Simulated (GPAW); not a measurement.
**Cost against accuracy in the optics of BP**

Settings are changed, step by step, from a base run on BP.

Main program and level: GPAW 26.7.0; DFT, LDA, plane-wave PAW (GPAW data sets), scalar-relativistic, RPA, optical limit.

This is a report of a sequence of runs, with most program output left out.

### Step 1. The starting structure

The structure is cubic, space group F-43m (No. 216). Conventional cell: a = 4.538 Å, b = 4.538 Å, c = 4.538 Å, α = 90.00°, β = 90.00°, γ = 90.00°. Nearest to P lie 4 B at 1.97 Å. Nearest to B lie 4 P at 1.97 Å. Farther neighbours are not listed.

As a file:

```xyz
2
Lattice="0.0000 2.2690 2.2690 2.2690 0.0000 2.2690 2.2690 2.2690 0.0000" Properties=species:S:1:pos:R:3 pbc="T T T"
P     3.4035    3.4035    3.4035
B     0.0000    0.0000    0.0000
```

### Step 2. Bands for the response

At the fixed density, many empty bands are solved on the mesh of the response, since the spectrum sums over them.

This step: DFT, LDA, plane-wave PAW (GPAW data sets), scalar-relativistic, bands at fixed density (GPAW 26.7.0).

File nscf.py:

```python
from ase.dft.bandgap import bandgap
from gpaw import GPAW, FermiDirac

calc = GPAW('gs.gpw').fixed_density(kpts={'size': (13, 13, 13), 'gamma': True}, nbands=30, convergence={'bands': 24},
                                    occupations=FermiDirac(0.001), txt='nscf.txt')
print('gap (eV)', bandgap(calc, output=None)[0])
print('direct gap (eV)', bandgap(calc, direct=True, output=None)[0])
print('top band over the Fermi level (eV)', min(calc.get_eigenvalues(kpt=k)[23] for k in range(len(calc.get_ibz_k_points()))) - calc.get_fermi_level())
calc.write('full.gpw', mode='all')
```

The run is started by

```
OMP_NUM_THREADS=1 python nscf.py
```

Elapsed: 25 s, on 1 thread of Arm Neoverse V2, shared host; peak memory 0.16 GiB.

Read-outs, printed or worked out from the files:

* gap on the k-mesh: 1.204 eV
* direct gap on the mesh: 3.379 eV

### Step 3. Dielectric function, RPA

Local fields let the induced charge screen the field inside the cell, which as a rule lowers ε, most along directions where the density is uneven.

This step: DFT, LDA, plane-wave PAW (GPAW data sets), scalar-relativistic, RPA, optical limit (GPAW 26.7.0).

File df.py:

```python
from gpaw.response.df import DielectricFunction

df = DielectricFunction('full.gpw', frequencies={'type': 'nonlinear', 'domega0': 0.03, 'omega2': 8},
                        ecut=50,
                        eta=0.15,
                        nbands=24,
                        txt='df.txt')
for direction in ['x']:
    df.get_dielectric_function(xc='RPA', direction=direction, filename=f'df_{direction}.csv')
```

The run is started by

```
OMP_NUM_THREADS=1 python df.py
```

Elapsed: 3.8 s, on 1 thread; peak memory 0.2 GiB.

Read-outs, printed or worked out from the files:

| Item | Value |
| --- | --- |
| electronic dielectric constant ε∞, mean over x, y and z (by symmetry where fewer were run) | 9.094 |
| main peak of Im epsilon, first axis | 5.686 eV |

The Im ε, E ∥ x has structure finer than the step of the table below, so its rows give means over 0.5 eV, whole bins alone (the curve runs from 0 to 14.0 eV). Peaks (eV: height): 5.66: 30.1, 6.55: 24.5.

Values under the direct gap are tails of Lorentzian lines. Table of Im ε, E ∥ x by photon energy; means over each step:

photon energy (eV), Im ε, E ∥ x and a bar:
```
      0.5        0.0 
      1.0        0.1 
      1.5        0.1 
      2.0        0.2 
      2.5        0.3 
      3.0        0.7 #
      3.5        2.4 ###
      4.0        5.0 ######
      4.5        7.8 ##########
      5.0       11.6 ##############
      5.5       24.6 ##############################
      6.0       20.7 #########################
      6.5       21.4 ##########################
      7.0       13.6 #################
      7.5        7.8 #########
      8.0        5.4 #######
      8.5        5.6 #######
      9.0        5.9 #######
      9.5        4.6 ######
     10.0        3.0 ####
     10.5        1.9 ##
     11.0        2.2 ###
     11.5        2.2 ###
     12.0        2.2 ###
     12.5        1.5 ##
     13.0        1.3 ##
     13.5        1.2 #
```

### Step 4. Scissors of 0.4 eV

A scissors shift moves all empty bands up rigidly, as a cheap stand-in for the quasiparticle correction.

df.py: that of step 3 with these lines changed.

```diff
@@ -6,2 +6,3 @@
                         nbands=24,
+                        eshift=0.4,
                         txt='df.txt')
```

The run is started by

```
OMP_NUM_THREADS=1 python df.py
```

The job ended after 3.8 s (1 thread; peak memory 0.2 GiB).

Read-outs, printed or worked out from the files:

```
electronic dielectric constant ε∞, mean over x, y and z (by symmetry where fewer were run) : 8.601
main peak of Im epsilon, first axis                                                        : 6.086 eV
```

The Im ε has structure finer than the step of the table below, so its rows give means over 0.5 eV, whole bins alone (the curve runs from 0 to 14.0 eV). Peaks (eV: height): base run 5.66: 30.1, 6.55: 24.5; scissors of 0.4 eV 6.07: 30.1, 6.93: 24.4.

The runs together. The Im ε by photon energy; means over each step:

| photon energy (eV) | base run | scissors of 0.4 eV |
| --- | --- | --- |
| 0.5 | 0.0366 | 0.0294 |
| 1.0 | 0.0776 | 0.0617 |
| 1.5 | 0.129 | 0.101 |
| 2.0 | 0.203 | 0.153 |
| 2.5 | 0.330 | 0.232 |
| 3.0 | 0.672 | 0.377 |
| 3.5 | 2.42 | 0.854 |
| 4.0 | 5.03 | 3.15 |
| 4.5 | 7.84 | 5.15 |
| 5.0 | 11.6 | 8.64 |
| 5.5 | 24.6 | 13.2 |
| 6.0 | 20.7 | 26.6 |
| 6.5 | 21.4 | 19.0 |
| 7.0 | 13.6 | 20.9 |
| 7.5 | 7.79 | 12.5 |
| 8.0 | 5.40 | 6.89 |
| 8.5 | 5.60 | 5.21 |
| 9.0 | 5.89 | 5.94 |
| 9.5 | 4.56 | 5.65 |
| 10.0 | 2.97 | 4.23 |
| 10.5 | 1.95 | 2.71 |
| 11.0 | 2.20 | 1.93 |
| 11.5 | 2.20 | 2.21 |
| 12.0 | 2.16 | 2.23 |
| 12.5 | 1.47 | 2.06 |
| 13.0 | 1.27 | 1.39 |
| 13.5 | 1.17 | 1.26 |

ε∞ goes from 9.09 to 8.60 and the main peak goes from 5.69 to 6.09 eV, at about the same cost with the bands' step included (this step alone took 3.8 s, against 3.8 s).

### Step 5. Scissors of 0.8 eV

The gap is opened by hand; the transitions move up and the static response falls.

df.py: that of step 4 with these lines changed.

```diff
@@ -6,3 +6,3 @@
                         nbands=24,
-                        eshift=0.4,
+                        eshift=0.8,
                         txt='df.txt')
```

The run is started by

```
OMP_NUM_THREADS=1 python df.py
```

Wall time 3.8 s (1 thread); peak memory 0.2 GiB.

Read-outs, printed or worked out from the files:

- electronic dielectric constant ε∞, mean over x, y and z (by symmetry where fewer were run): 8.165
- main peak of Im epsilon, first axis: 6.487 eV

The Im ε has structure finer than the step of the table below, so its rows give means over 0.5 eV, whole bins alone (the curve runs from 0 to 14.0 eV). Peaks (eV: height): base run 5.66: 30.1, 6.55: 24.5; scissors of 0.8 eV 6.49: 30.1, 7.32: 24.4.

The runs together. Im ε against photon energy; means over each step:

| photon energy (eV) | base run | scissors of 0.8 eV |
| --- | --- | --- |
| 0.5 | 0.0366 | 0.0240 |
| 1.0 | 0.0776 | 0.0501 |
| 1.5 | 0.129 | 0.0807 |
| 2.0 | 0.203 | 0.120 |
| 2.5 | 0.330 | 0.174 |
| 3.0 | 0.672 | 0.260 |
| 3.5 | 2.42 | 0.430 |
| 4.0 | 5.03 | 1.09 |
| 4.5 | 7.84 | 3.83 |
| 5.0 | 11.6 | 5.45 |
| 5.5 | 24.6 | 9.29 |
| 6.0 | 20.7 | 15.6 |
| 6.5 | 21.4 | 26.9 |
| 7.0 | 13.6 | 18.8 |
| 7.5 | 7.79 | 19.5 |
| 8.0 | 5.40 | 11.4 |
| 8.5 | 5.60 | 6.29 |
| 9.0 | 5.89 | 5.12 |
| 9.5 | 4.56 | 6.18 |
| 10.0 | 2.97 | 5.35 |
| 10.5 | 1.95 | 3.91 |
| 11.0 | 2.20 | 2.47 |
| 11.5 | 2.20 | 1.99 |
| 12.0 | 2.16 | 2.19 |
| 12.5 | 1.47 | 2.24 |
| 13.0 | 1.27 | 1.94 |
| 13.5 | 1.17 | 1.35 |

ε∞ goes from 9.09 to 8.17 and the main peak goes from 5.69 to 6.49 eV, at about the same cost with the bands' step included (this step alone took 3.8 s, against 3.8 s).

### Step 6. Scissors of 1.2 eV

df.py: that of step 5 with these lines changed.

```diff
@@ -6,3 +6,3 @@
                         nbands=24,
-                        eshift=0.8,
+                        eshift=1.2,
                         txt='df.txt')
```

The run is started by

```
OMP_NUM_THREADS=1 python df.py
```

Run time: 3.8 s. Hardware: 1 thread; peak memory 0.2 GiB.

Numbers from this step:

* electronic dielectric constant ε∞, mean over x, y and z (by symmetry where fewer were run): 7.783
* main peak of Im epsilon, first axis: 6.885 eV

The Im ε has structure finer than the step of the table below, so its rows give means over 0.5 eV, whole bins alone (the curve runs from 0 to 14.0 eV). Peaks (eV: height): base run 5.66: 30.1, 6.55: 24.5; scissors of 1.2 eV 6.87: 30.1, 7.73: 24.4.

The runs together. Im ε against photon energy; means over each step:

| photon energy (eV) | base run | scissors of 1.2 eV |
| --- | --- | --- |
| 0.5 | 0.0366 | 0.0200 |
| 1.0 | 0.0776 | 0.0414 |
| 1.5 | 0.129 | 0.0659 |
| 2.0 | 0.203 | 0.0961 |
| 2.5 | 0.330 | 0.136 |
| 3.0 | 0.672 | 0.194 |
| 3.5 | 2.42 | 0.290 |
| 4.0 | 5.03 | 0.495 |
| 4.5 | 7.84 | 1.40 |
| 5.0 | 11.6 | 4.40 |
| 5.5 | 24.6 | 6.12 |
| 6.0 | 20.7 | 9.84 |
| 6.5 | 21.4 | 18.5 |
| 7.0 | 13.6 | 25.5 |
| 7.5 | 7.79 | 19.9 |
| 8.0 | 5.40 | 17.4 |
| 8.5 | 5.60 | 10.2 |
| 9.0 | 5.89 | 5.93 |
| 9.5 | 4.56 | 5.16 |
| 10.0 | 2.97 | 6.24 |
| 10.5 | 1.95 | 5.09 |
| 11.0 | 2.20 | 3.59 |
| 11.5 | 2.20 | 2.26 |
| 12.0 | 2.16 | 2.08 |
| 12.5 | 1.47 | 2.18 |
| 13.0 | 1.27 | 2.24 |
| 13.5 | 1.17 | 1.79 |

ε∞ goes from 9.09 to 7.78 and the main peak goes from 5.69 to 6.88 eV, at about the same cost with the bands' step included (this step alone took 3.8 s, against 3.8 s).

### Step 7. Scissors of 1.6 eV

df.py: that of step 6 with these lines changed.

```diff
@@ -6,3 +6,3 @@
                         nbands=24,
-                        eshift=1.2,
+                        eshift=1.6,
                         txt='df.txt')
```

The run is started by

```
OMP_NUM_THREADS=1 python df.py
```

Wall time 3.8 s (1 thread); peak memory 0.2 GiB.

Read-outs, printed or worked out from the files:

| Quantity | Value |
| --- | --- |
| electronic dielectric constant ε∞, mean over x, y and z (by symmetry where fewer were run) | 7.438 |
| main peak of Im epsilon, first axis | 7.287 eV |

The Im ε has structure finer than the step of the table below, so its rows give means over 0.5 eV, whole bins alone (the curve runs from 0 to 14.0 eV). Peaks (eV: height): base run 5.66: 30.1, 6.55: 24.5; scissors of 1.6 eV 7.27: 30.0, 8.15: 24.5.

The runs together. The Im ε by photon energy; means over each step:

| photon energy (eV) | base run | scissors of 1.6 eV |
| --- | --- | --- |
| 0.5 | 0.0366 | 0.0168 |
| 1.0 | 0.0776 | 0.0346 |
| 1.5 | 0.129 | 0.0547 |
| 2.0 | 0.203 | 0.0788 |
| 2.5 | 0.330 | 0.109 |
| 3.0 | 0.672 | 0.151 |
| 3.5 | 2.42 | 0.214 |
| 4.0 | 5.03 | 0.321 |
| 4.5 | 7.84 | 0.578 |
| 5.0 | 11.6 | 1.84 |
| 5.5 | 24.6 | 4.81 |
| 6.0 | 20.7 | 7.00 |
| 6.5 | 21.4 | 10.5 |
| 7.0 | 13.6 | 21.7 |
| 7.5 | 7.79 | 23.2 |
| 8.0 | 5.40 | 21.1 |
| 8.5 | 5.60 | 15.3 |
| 9.0 | 5.89 | 8.97 |
| 9.5 | 4.56 | 5.67 |
| 10.0 | 2.97 | 5.33 |
| 10.5 | 1.95 | 6.13 |
| 11.0 | 2.20 | 4.87 |
| 11.5 | 2.20 | 3.28 |
| 12.0 | 2.16 | 2.09 |
| 12.5 | 1.47 | 2.17 |
| 13.0 | 1.27 | 2.19 |
| 13.5 | 1.17 | 2.23 |

ε∞ goes from 9.09 to 7.44 and the main peak goes from 5.69 to 7.29 eV, at about the same cost with the bands' step included (this step alone took 3.8 s, against 3.8 s).

### Step 8. Scissors of 2 eV

df.py: that of step 7 with these lines changed.

```diff
@@ -6,3 +6,3 @@
                         nbands=24,
-                        eshift=1.6,
+                        eshift=2.0,
                         txt='df.txt')
```

The run is started by

```
OMP_NUM_THREADS=1 python df.py
```

Elapsed: 3.8 s, on 1 thread; peak memory 0.2 GiB.

Numbers from this step:

| Item | Value |
| --- | --- |
| electronic dielectric constant ε∞, mean over x, y and z (by symmetry where fewer were run) | 7.130 |
| main peak of Im epsilon, first axis | 7.685 eV |

The Im ε has structure finer than the step of the table below, so its rows give means over 0.5 eV, whole bins alone (the curve runs from 0 to 14.0 eV). Peaks (eV: height): base run 5.66: 30.1, 6.55: 24.5; scissors of 2 eV 7.67: 30.1, 8.52: 24.3.

The runs together. The Im ε by photon energy; means over each step:

| photon energy (eV) | base run | scissors of 2 eV |
| --- | --- | --- |
| 0.5 | 0.0366 | 0.0143 |
| 1.0 | 0.0776 | 0.0293 |
| 1.5 | 0.129 | 0.0460 |
| 2.0 | 0.203 | 0.0656 |
| 2.5 | 0.330 | 0.0898 |
| 3.0 | 0.672 | 0.122 |
| 3.5 | 2.42 | 0.166 |
| 4.0 | 5.03 | 0.234 |
| 4.5 | 7.84 | 0.357 |
| 5.0 | 11.6 | 0.698 |
| 5.5 | 24.6 | 2.45 |
| 6.0 | 20.7 | 5.05 |
| 6.5 | 21.4 | 7.86 |
| 7.0 | 13.6 | 11.6 |
| 7.5 | 7.79 | 24.6 |
| 8.0 | 5.40 | 20.8 |
| 8.5 | 5.60 | 21.5 |
| 9.0 | 5.89 | 13.7 |
| 9.5 | 4.56 | 7.86 |
| 10.0 | 2.97 | 5.44 |
| 10.5 | 1.95 | 5.64 |
| 11.0 | 2.20 | 5.94 |
| 11.5 | 2.20 | 4.59 |
| 12.0 | 2.16 | 3.01 |
| 12.5 | 1.47 | 1.98 |
| 13.0 | 1.27 | 2.22 |
| 13.5 | 1.17 | 2.22 |

ε∞ goes from 9.09 to 7.13 and the main peak goes from 5.69 to 7.69 eV, at about the same cost with the bands' step included (this step alone took 3.8 s, against 3.8 s).

### Step 9. Runs side by side

Times include the step that made the bands; memory is that of the last step alone.

Times are for 1 thread of Arm Neoverse V2, shared host. The series side by side:

| no. | run | electronic dielectric constant ε∞, mean over x, y and z (by symmetry where fewer were run) | main peak of Im epsilon, first axis (eV) | time | memory (GiB) |
| --- | --- | --- | --- | --- | --- |
| 1 | dielectric function, RPA | 9.094 | 5.686 | 29 s | 0.2 |
| 2 | scissors of 0.4 eV | 8.601 | 6.086 | 29 s | 0.2 |
| 3 | scissors of 0.8 eV | 8.165 | 6.487 | 29 s | 0.2 |
| 4 | scissors of 1.2 eV | 7.783 | 6.885 | 29 s | 0.2 |
| 5 | scissors of 1.6 eV | 7.438 | 7.287 | 29 s | 0.2 |
| 6 | scissors of 2 eV | 7.130 | 7.685 | 29 s | 0.2 |

### Step 10. Summary of results

```
electronic dielectric constant ε∞, mean over x, y and z (by symmetry where fewer were run) (RPA) : 9.09
main peak of Im epsilon, first axis                                                              : 5.69 eV
```

In words: ε∞ moves most in “scissors of 2 eV” (-22 %), “scissors of 1.6 eV” (-18 %) and “scissors of 1.2 eV” (-14 %). On the mesh the gap is 1.20 eV and the least direct gap 3.38 eV, so on this mesh the band edges lie at different points. Across the runs of step 9 the electronic dielectric constant ε∞, mean over x, y and z (by symmetry where fewer were run) runs from 7.13 (scissors of 2 eV) to 9.09 (dielectric function, RPA). Excitons and phonon-assisted transitions are missing; LDA gaps are as a rule too small, which pulls the onset down and ε∞ up. The sum runs over mesh points, so small or evenly spaced maxima can still be ripples of the mesh.

[Machine, clock and banner lines and Python warnings are left out of the logs.]

[Logs are printed without paths, hosts, clocks, repeated set-up lines and the standing remarks that a program may print on its own settings, such as how far it seeks lower states.]

[Hosts, paths, dates, database ids (printed as entryN), source tags and the programs' standing remarks are cut or masked in the printed files.]
